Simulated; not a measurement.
# Collinear magnetic orders of FeAs (Westerveldite)

Wanted: the moments of FeAs (Westerveldite) and the energy of each order that was tried.

Main program and level: unnamed code; PBEsol; plane-wave spin-polarised DFT, collinear, default PAW files, self-consistent single point.

**Measured values to reproduce.**

For FeAs, orthorhombic MnP-type (high-quality samples, literature value), “The interplay between magnetism, structure, and strong electron-phonon coupling in binary FeAs under pressure” (2010, arxiv:1012.1391) quotes earlier work: moment (Fe moment in the incommensurate spin-density-wave state) 0.5 μB [Literature value for a non-collinear incommensurate spin-density wave; moment is …].

The database entry behind the starting cell differs from later determinations by our own check (old inner coordinates), so it need not match the best structure at ambient conditions.

## Step 1: The structure

It takes space group Pnma (No. 62, orthorhombic). Conventional cell: a = 5.439 Å, b = 3.373 Å, c = 6.028 Å, α = 90.00°, β = 90.00°, γ = 90.00°. Nearest to Fe lie 6 As at 2.34 to 2.57 Å. Nearest to As lie 6 Fe at 2.34 to 2.57 Å. Farther neighbours are not listed.

## Step 2: Start 1: ferro ++++

The first start has every moment pointing the same way.

The input, input.yaml:

```yaml
crystal:
  lattice:
    - [5.439, 0.0, 0.0]
    - [0.0, 3.373, 0.0]
    - [0.0, 0.0, 6.028]
  atoms:
    - { symbol: Fe, position: [0.99, 0.75, 0.19], spin: 2.8 }
    - { symbol: Fe, position: [0.01, 0.25, 0.81], spin: 2.8 }
    - { symbol: Fe, position: [0.51, 0.25, 0.69], spin: 2.8 }
    - { symbol: Fe, position: [0.49, 0.75, 0.31], spin: 2.8 }
    - { symbol: As, position: [0.8, 0.75, 0.58] }
    - { symbol: As, position: [0.2, 0.25, 0.42] }
    - { symbol: As, position: [0.7, 0.25, 0.08] }
    - { symbol: As, position: [0.3, 0.75, 0.92] }
magnetization:
  spin_polarized: true
kpoints:
  mp_grid: { grid: [8, 14, 8] }
hamiltonian:
  xc: pbesol
scf:
  occupations: { method: fermi_dirac, width: 0.1 }
  lower_state_search: "off"
checkpoint:
  write: ground.run
  compress: false
  write_wavefunctions: false
  write_every: 100000
```

Started as:

```
> dft run input.yaml --threads 4 --pin off --max-ram 8192MiB --backend cpu --events-out ev --progress --plain --runs-dir out
```

Numbers of over 12 decimals in the logs are rounded to 6 here.

What it wrote:

```text
Engine: dft, aarch64-unknown-linux-gnu
Pseudopotentials: kind: paw
Pseudopotential: Fe, paw, valence charge 16, recommended cutoff 420 eV (normal), Fe.paw
Pseudopotential: As, paw, valence charge 15, recommended cutoff 420 eV (normal), As.paw
Functional definition: PBEsol
  exchange = pbesol_x
  correlation = pbesol_c
Crystal: 8 atoms, lattice volume = 110.588 Å³
Basis set: ecut = 420 eV, 2189 PW (Γ)
Bands: 82, of which v1, the nominal top of the filled ones, is band 62 counted from 1 (61 counted from 0)
Symmetry: 8 space group operations
Space group: Pnma (ITA 62), of the structure as read, at distance tolerance 4.8e-5 Å
Magnetic group: BNS 62.441 (UNI 539), of the structure as read, at distance tolerance 4.8e-5 Å
k-points: 200 of 896
Non-local potential: Fe, projectors of the file, l = 0: 3, l = 1: 2, l = 2: 3, l = 3: 1
Non-local potential: As, projectors of the file, l = 0: 2, l = 1: 2, l = 2: 3, l = 3: 1
PAW form: soft (Blöchl's): semilocal exchange-correlation on the pseudo side does not see the compensation charge
PAW frozen core: Fe, regenerated for the run's functional, and the local potential with it (the file was generated under x = pbe(κ = 0.804, μ = 0.219515), c = pbe(β = 0.066725))
PAW frozen core: As, regenerated for the run's functional, and the local potential with it (the file was generated under x = pbe(κ = 0.804, μ = 0.219515), c = pbe(β = 0.066725))
PAW one-centre angular grid: Fe, 590 points (default); XC on 64 Gauss nodes
PAW one-centre angular grid: As, 590 points (default); XC on 64 Gauss nodes
Initial density: superposition of atomic densities (chi_scale 0.1, normalization cell)
Starting moments: Σ|m| = 11.2 μB on 4 of 8 sites
Initial wavefunctions: pseudopotential atomic-orbital guess
Functional: x = pbesol(κ = 0.804, μ = 0.123457), c = pbesol(β = 0.046)
SCF iter   1: F=—  HF=-37049.820483 eV  |F-HF|=—  |Δ(HF+E_count)|=         —  Δρ=9.29e-2 (↑4.45e-2 ↓9.29e-2)  dr2=8.70e0  dr2_m=4.13e0  M=6.342 μB ∫|m|=7.541 μB  β_m=0.30  ethr=3.10e-3  ⟨swp⟩=5.1  Hψ=105736  notcnv=0  defer=182
preconditioner: auto → Kerker (q_TF=auto, 2.781 Å⁻¹)  [metal: Δε(μ)=0.002 eV  Ē_g=9.315 eV  σ=0.100 eV  W_gap=0.01  n_scr=38 (ndim 8)  ℏωp=25.5 eV  f_vac=0.000  D(μ)=9.03/eV (n_scr^D=100)]
spin=Collinear: Kerker preconditioning applied to the charge; magnetization (m = ρ↑ − ρ↓) channel mixes plain (no charge-response kernel on spin).
SCF iter   2: F=—  HF=-37049.286872 eV  |F-HF|=—  |Δ(HF+E_count)|=   5.34e-1  Δρ=5.85e-2 (↑5.85e-2 ↓3.74e-2)  dr2=1.58e0  dr2_m=1.98e0  M=6.524 μB ∫|m|=7.686 μB  β_m=0.30  ethr=3.10e-3  ⟨swp⟩=2.8  Hψ=48174  notcnv=0  defer=3079
SCF iter   3: F=—  HF=-37049.320768 eV  |F-HF|=—  |Δ(HF+E_count)|=   3.39e-2  Δρ=4.26e-2 (↑4.26e-2 ↓3.77e-2)  dr2=1.13e0  dr2_m=1.45e0  M=6.126 μB ∫|m|=7.364 μB  β_m=0.30  ethr=1.27e-3  ⟨swp⟩=2.0  Hψ=34575  notcnv=0  defer=3022
SCF iter   4: F=—  HF=-37049.164457 eV  |F-HF|=—  |Δ(HF+E_count)|=   1.56e-1  Δρ=2.80e-2 (↑2.80e-2 ↓2.27e-2)  dr2=1.27e-1  dr2_m=6.26e-1  M=6.213 μB ∫|m|=7.413 μB  β_m=0.30  ethr=9.09e-4  ⟨swp⟩=2.6  Hψ=45952  notcnv=0  defer=3022
SCF iter   5: F=—  HF=-37049.222276 eV  |F-HF|=—  |Δ(HF+E_count)|=   5.78e-2  Δρ=2.44e-2 (↑2.35e-2 ↓2.44e-2)  dr2=2.16e-2  dr2_m=5.75e-1  M=5.868 μB ∫|m|=7.116 μB  β_m=0.30  ethr=1.02e-4  ⟨swp⟩=1.8  Hψ=39618  notcnv=0  defer=2625
SCF iter   6: F=—  HF=-37049.280361 eV  |F-HF|=—  |Δ(HF+E_count)|=   5.81e-2  Δρ=2.14e-2 (↑2.14e-2 ↓2.10e-2)  dr2=5.20e-3  dr2_m=4.55e-1  M=5.651 μB ∫|m|=6.906 μB  β_m=0.30  ethr=1.74e-5  ⟨swp⟩=2.6  Hψ=53446  notcnv=0  defer=2625
SCF iter   7: F=—  HF=-37049.329556 eV  |F-HF|=—  |Δ(HF+E_count)|=   4.92e-2  Δρ=2.10e-2 (↑1.87e-2 ↓2.10e-2)  dr2=9.90e-3  dr2_m=3.99e-1  M=5.401 μB ∫|m|=6.664 μB  β_m=0.30  ethr=4.19e-6  ⟨swp⟩=2.9  Hψ=59760  notcnv=0  defer=2625
SCF iter   8: F=—  HF=-37049.366288 eV  |F-HF|=—  |Δ(HF+E_count)|=   3.67e-2  Δρ=1.78e-2 (↑1.75e-2 ↓1.78e-2)  dr2=4.90e-4  dr2_m=3.16e-1  M=5.231 μB ∫|m|=6.478 μB  β_m=0.30  ethr=4.19e-6  ⟨swp⟩=2.0  Hψ=48932  notcnv=0  defer=2625
SCF iter   9: F=—  HF=-37049.396101 eV  |F-HF|=—  |Δ(HF+E_count)|=   2.98e-2  Δρ=1.67e-2 (↑1.59e-2 ↓1.67e-2)  dr2=1.89e-3  dr2_m=2.68e-1  M=5.051 μB ∫|m|=6.284 μB  β_m=0.30  ethr=3.95e-7  ⟨swp⟩=2.0  Hψ=56158  notcnv=0  defer=2625
SCF iter  10: F=—  HF=-37049.420663 eV  |F-HF|=—  |Δ(HF+E_count)|=   2.46e-2  Δρ=1.50e-2 (↑1.50e-2 ↓1.41e-2)  dr2=1.40e-3  dr2_m=2.16e-1  M=4.912 μB ∫|m|=6.121 μB  β_m=0.30  ethr=3.95e-7  ⟨swp⟩=2.2  Hψ=55353  notcnv=0  defer=2625
[...]
spin-set hold released at iteration 15 (site moments contracting): the magnetisation degrees of freedom join the quasi-Newton model from the next iteration; the mixer history was flushed
[...]
SCF iter  18: F=—  HF=-37049.559212 eV  |F-HF|=—  |Δ(HF+E_count)|=   2.22e-2  Δρ=4.24e-3 (↑4.24e-3 ↓3.18e-3)  dr2=1.24e-3  dr2_m=1.36e-2  M=3.337 μB ∫|m|=4.155 μB  β_m=0.74  ethr=2.08e-7  ⟨swp⟩=2.6  Hψ=68284  notcnv=0  defer=2587
SCF iter  19: F=—  HF=-37049.569949 eV  |F-HF|=—  |Δ(HF+E_count)|=   1.07e-2  Δρ=1.09e-3 (↑1.09e-3 ↓1.02e-3)  dr2=1.81e-3  dr2_m=6.54e-4  M=2.860 μB ∫|m|=3.497 μB  β_m=0.87  ethr=2.08e-7  ⟨swp⟩=3.0  Hψ=66406  notcnv=0  defer=2602
SCF iter  20: F=—  HF=-37049.570640 eV  |F-HF|=—  |Δ(HF+E_count)|=   6.91e-4  Δρ=6.96e-4 (↑2.49e-4 ↓6.96e-4)  dr2=2.82e-4  dr2_m=1.81e-4  M=2.844 μB ∫|m|=3.474 μB  β_m=0.92  ethr=2.08e-7  ⟨swp⟩=2.0  Hψ=58395  notcnv=0  defer=2767
SCF iter  21: F=—  HF=-37049.570741 eV  |F-HF|=—  |Δ(HF+E_count)|=   1.01e-4  Δρ=2.44e-4 (↑2.05e-4 ↓2.44e-4)  dr2=1.56e-4  dr2_m=5.72e-6  M=2.794 μB ∫|m|=3.408 μB  β_m=0.87  ethr=2.08e-7  ⟨swp⟩=2.5  Hψ=50468  notcnv=0  defer=2767
SCF iter  22: F=—  HF=-37049.570724 eV  |F-HF|=—  |Δ(HF+E_count)|=   1.63e-5  Δρ=7.79e-5 (↑7.79e-5 ↓4.96e-5)  dr2=3.52e-6  dr2_m=3.07e-6  M=2.786 μB ∫|m|=3.397 μB  β_m=0.84  ethr=1.26e-7  ⟨swp⟩=1.5  Hψ=33043  notcnv=0  defer=2773
SCF iter  23: F=—  HF=-37049.570727 eV  |F-HF|=—  |Δ(HF+E_count)|=   2.29e-6  Δρ=2.95e-5 (↑2.74e-5 ↓2.95e-5)  dr2=2.53e-6  dr2_m=4.63e-8  M=2.790 μB ∫|m|=3.404 μB  β_m=0.92  ethr=2.84e-9  ⟨swp⟩=2.0  Hψ=55493  notcnv=0  defer=2773
SCF iter  24: F=—  HF=-37049.570727 eV  |F-HF|=—  |Δ(HF+E_count)|=   1.50e-7  Δρ=1.26e-5 (↑1.18e-5 ↓1.26e-5)  dr2=5.30e-7  dr2_m=2.25e-9  M=2.790 μB ∫|m|=3.404 μB  β_m=0.81  ethr=2.04e-9  ⟨swp⟩=2.1  Hψ=48275  notcnv=0  defer=2773
iter 25 met the thresholds in force, and the SCF goes on: an eigenvalue changes by 0.63 meV, over its tolerance of 0.50 meV (output.eigenvalues, Limitations)
SCF iter  25: F=-37049.570726 eV  HF=-37049.570726 eV  |F-HF|=5.11e-8  |Δ(HF+E_count)|=   1.12e-7  Δρ=4.90e-6 (↑3.50e-6 ↓4.90e-6)  dr2=6.52e-8  dr2_m=3.10e-9  M=2.791 μB ∫|m|=3.405 μB  β_m=0.82  ethr=8.06e-11  ⟨swp⟩=1.8  Hψ=84747  notcnv=0
SCF iter  26: F=-37049.570726 eV  HF=-37049.570726 eV  |F-HF|=1.28e-8  |Δ(HF+E_count)|=   3.35e-9  Δρ=2.38e-6 (↑1.52e-6 ↓2.38e-6)  dr2=1.54e-8  dr2_m=4.96e-10  M=2.791 μB ∫|m|=3.405 μB  ethr=5.26e-11  ⟨swp⟩=1.0  Hψ=64301  notcnv=0
SCF 1 converged in 26 iterations: F = -37049.570726 eV  dr2 = 1.54e-8
  greatest PAW one-centre occupation: 1.001 electrons in one spin orbital (limit 2), on the Fe atom at site 3 (counted from 0), in its partial waves of l = 1
SCF converged after 26 iterations
an eigenvalue changed by more than its tolerance at an iteration that met the thresholds in force, so the SCF went on 1 time: the last check found none over its tolerance
Magnetization: 2.7906 μB (63.3953 up, 60.6047 down)
Absolute magnetization: 3.4025 μB (∫|ρ↑−ρ↓|, with the PAW one-centre terms)
Spin contamination: 0.0562 ħ² per cell (⟨S²⟩ above its minimum at these occupations)
Per-site moments (μB) at R_I (Å): [(0.746499, 0.966681), (0.746499, 0.966681), (0.746499, 0.966681), (0.746499, 0.966681), (-0.034443, 0.966681), (-0.034443, 0.966681), (-0.034443, 0.966681), (-0.034443, 0.966681)]
Free energy (F): -37049.570726 eV
Harris-Foulkes:  -37049.570726 eV  (|F-HF|=1.28e-8)
Internal energy: -37049.302193 eV  (E = F + TS)
E sigma→0 (E₀):  -37049.436459 eV
Entropy (-TS):   -0.268534 eV (-33.567 meV/atom)
Fermi energy:    16.327932 eV
--- Per-component energies (eV) ---
  E_band       = -1579.919577
  E_kinetic    = 1834.260332
  E_local      = -14499.306254  (includes V_loc(G=0)·N_el)
  E_nonlocal   = -1791.034033
  E_hartree    = 7040.534307
  E_xc         = -787.585001
  E_vxc        = -928.954001  (∫ρ·V_xc dr)
  E_paw        = -12517.478948  (= ΣΔE_a)
  E_vpaw       = -275.945950  (= ΣTr[D̂ρ^β])
  E_aug_tail   = 0.003080  (compensation charges beyond the density's cutoff)
  E_ewald      = -16333.278197
  E_core_change = 4.582521  (= ΣΔE_core)
  E_smearing   = -0.268534  (= −TS)
  E_closure    = -0.000000  (closes the sum)
  Σ components = -37049.570726   (vs F -37049.570726, Δ=0.00e0)
```

Run time: 2.2 min. Hardware: 4 threads of Arm Neoverse V2, shared host; peak memory 2.3 GiB; 8.6 min of CPU time.

Site moment by atom:

| atom | site moment (μB) |
| --- | --- |
| Fe1 | 0.746 |
| Fe2 | 0.746 |
| Fe3 | 0.746 |
| Fe4 | 0.746 |
| As5 | -0.034 |
| As6 | -0.034 |
| As7 | -0.034 |
| As8 | -0.034 |

The run ends ferromagnetic, with moments up to 0.746 μB.

## Step 3: Order 2, typed as antiferro +−+−

Now an order with opposed moments, at the same cutoff and smearing.

input.yaml, the sections that differ from step 2:

```yaml
crystal:
  lattice:
    - [5.439, 0.0, 0.0]
    - [0.0, 3.373, 0.0]
    - [0.0, 0.0, 6.028]
  atoms:
    - { symbol: Fe, position: [0.99, 0.75, 0.19], spin: 2.8 }
    - { symbol: Fe, position: [0.01, 0.25, 0.81], spin: -2.8 }
    - { symbol: Fe, position: [0.51, 0.25, 0.69], spin: 2.8 }
    - { symbol: Fe, position: [0.49, 0.75, 0.31], spin: -2.8 }
    - { symbol: As, position: [0.8, 0.75, 0.58] }
    - { symbol: As, position: [0.2, 0.25, 0.42] }
    - { symbol: As, position: [0.7, 0.25, 0.08] }
    - { symbol: As, position: [0.3, 0.75, 0.92] }
# magnetization, kpoints, hamiltonian, scf, checkpoint: as in step 2
```

What it wrote:

```text
[...]
Crystal: 8 atoms, lattice volume = 110.588 Å³
Basis set: ecut = 420 eV, 2189 PW (Γ)
Bands: 82, of which v1, the nominal top of the filled ones, is band 62 counted from 1 (61 counted from 0)
Symmetry: 4 space group operations
[...]
k-points: 200 of 896 (time reversal used)
[...]
Starting moments: Σ|m| = 11.2 μB on 4 of 8 sites
Starting magnetic order: antiferromagnet; an inversion exchanges its spin sublattices: spin-degenerate at every k-point
[...]
SCF iter   1: F=—  HF=-37050.224574 eV  |F-HF|=—  |Δ(HF+E_count)|=         —  Δρ=7.17e-2 (↑7.17e-2 ↓7.17e-2)  dr2=8.97e0  dr2_m=3.87e0  M=0.000 μB ∫|m|=7.521 μB  β_m=0.30  ethr=3.10e-3  ⟨swp⟩=5.0  Hψ=105341  notcnv=0  defer=632
[...]
SCF iter  23: F=-37049.630054 eV  HF=-37049.630054 eV  |F-HF|=6.73e-9  |Δ(HF+E_count)|=   9.37e-9  Δρ=1.56e-6 (↑1.56e-6 ↓1.49e-6)  dr2=7.99e-9  dr2_m=1.64e-10  M=0.000 μB ∫|m|=5.150 μB  ethr=7.51e-11  ⟨swp⟩=1.0  Hψ=69531  notcnv=0
SCF 1 converged in 23 iterations: F = -37049.630054 eV  dr2 = 7.99e-9
[...]
SCF converged after 23 iterations
[...]
Magnetization: 0.0000 μB (62.0000 up, 62.0000 down)
Absolute magnetization: 5.1579 μB (∫|ρ↑−ρ↓|, with the PAW one-centre terms)
[...]
Per-site moments (μB) at R_I (Å): [(1.161170, 0.966681), (-1.161168, 0.966681), (1.161170, 0.966681), (-1.161168, 0.966681), (-0.00439967, 0.966681), (0.00439941, 0.966681), (-0.00439967, 0.966681), (0.00439941, 0.966681)]
Free energy (F): -37049.630054 eV
[...]
Internal energy: -37049.449185 eV  (E = F + TS)
E sigma→0 (E₀):  -37049.539619 eV
Entropy (-TS):   -0.180869 eV (-22.609 meV/atom)
Fermi energy:    16.326991 eV
[...]
```

The job ended after 3.6 min (4 threads; peak memory 2.5 GiB; 14 min of CPU time).

Site moment by atom:

| atom | site moment (μB) |
| --- | --- |
| Fe1 | 1.16 |
| Fe2 | -1.16 |
| Fe3 | 1.16 |
| Fe4 | -1.16 |
| As5 | 0.00 |
| As6 | 0.00 |
| As7 | 0.00 |
| As8 | 0.00 |

The run ends antiferromagnetic, with moments up to 1.16 μB, 7.42 meV an atom below the first run in free energy.

## Step 4: Start 3: antiferro +−−+

A self-consistent run from these starting moments shows which magnetic state they lead to.

input.yaml, as its differences from that of step 3:

```diff
@@ -8,4 +8,4 @@
     - { symbol: Fe, position: [0.01, 0.25, 0.81], spin: -2.8 }
-    - { symbol: Fe, position: [0.51, 0.25, 0.69], spin: 2.8 }
-    - { symbol: Fe, position: [0.49, 0.75, 0.31], spin: -2.8 }
+    - { symbol: Fe, position: [0.51, 0.25, 0.69], spin: -2.8 }
+    - { symbol: Fe, position: [0.49, 0.75, 0.31], spin: 2.8 }
     - { symbol: As, position: [0.8, 0.75, 0.58] }
```

What it wrote:

```text
[...]
Crystal: 8 atoms, lattice volume = 110.588 Å³
Basis set: ecut = 420 eV, 2189 PW (Γ)
Bands: 82, of which v1, the nominal top of the filled ones, is band 62 counted from 1 (61 counted from 0)
Symmetry: 4 space group operations
[...]
k-points: 200 of 896 (time reversal used)
[...]
Starting moments: Σ|m| = 11.2 μB on 4 of 8 sites
[...]
Per-site moments (μB) at R_I (Å): [(1.044899, 0.966681), (-1.044896, 0.966681), (-1.044896, 0.966681), (1.044899, 0.966681), (0.00297488, 0.966681), (-0.00297536, 0.966681), (-0.00297536, 0.966681), (0.00297488, 0.966681)]
Free energy (F): -37049.623820 eV
[...]
Internal energy: -37049.421180 eV  (E = F + TS)
E sigma→0 (E₀):  -37049.522500 eV
Entropy (-TS):   -0.202640 eV (-25.330 meV/atom)
Fermi energy:    16.310736 eV
[...]
[key lines of the parts left out:]
SCF converged after 23 iterations
Magnetization: 0.0000 μB (62.0000 up, 62.0000 down)
```

It took 3.5 min on 4 threads; peak memory 2.4 GiB; 14 min of CPU time.

Site moment by atom:

| atom | site moment (μB) |
| --- | --- |
| Fe1 | 1.04 |
| Fe2 | -1.04 |
| Fe3 | -1.04 |
| Fe4 | 1.04 |
| As5 | 0.00 |
| As6 | 0.00 |
| As7 | 0.00 |
| As8 | 0.00 |

The run ends antiferromagnetic, with moments up to 1.04 μB, 6.64 meV an atom below the first run in free energy.

(Continued in part 2 of 2.)

[Logs and program files are shortened in this print: banners, set-up blocks, solver, clock and traceback lines can be left out without a mark of their own.]

[Logs are printed without paths, hosts, clocks, repeated set-up lines and the standing remarks that a program may print on its own settings, such as how far it seeks lower states.]

[Hosts, paths, dates, database ids (printed as entryN), source tags and the programs' standing remarks are cut or masked in the printed files.]

[Where a cell is said to come from a database of computed structures, the database is the Materials Project.]
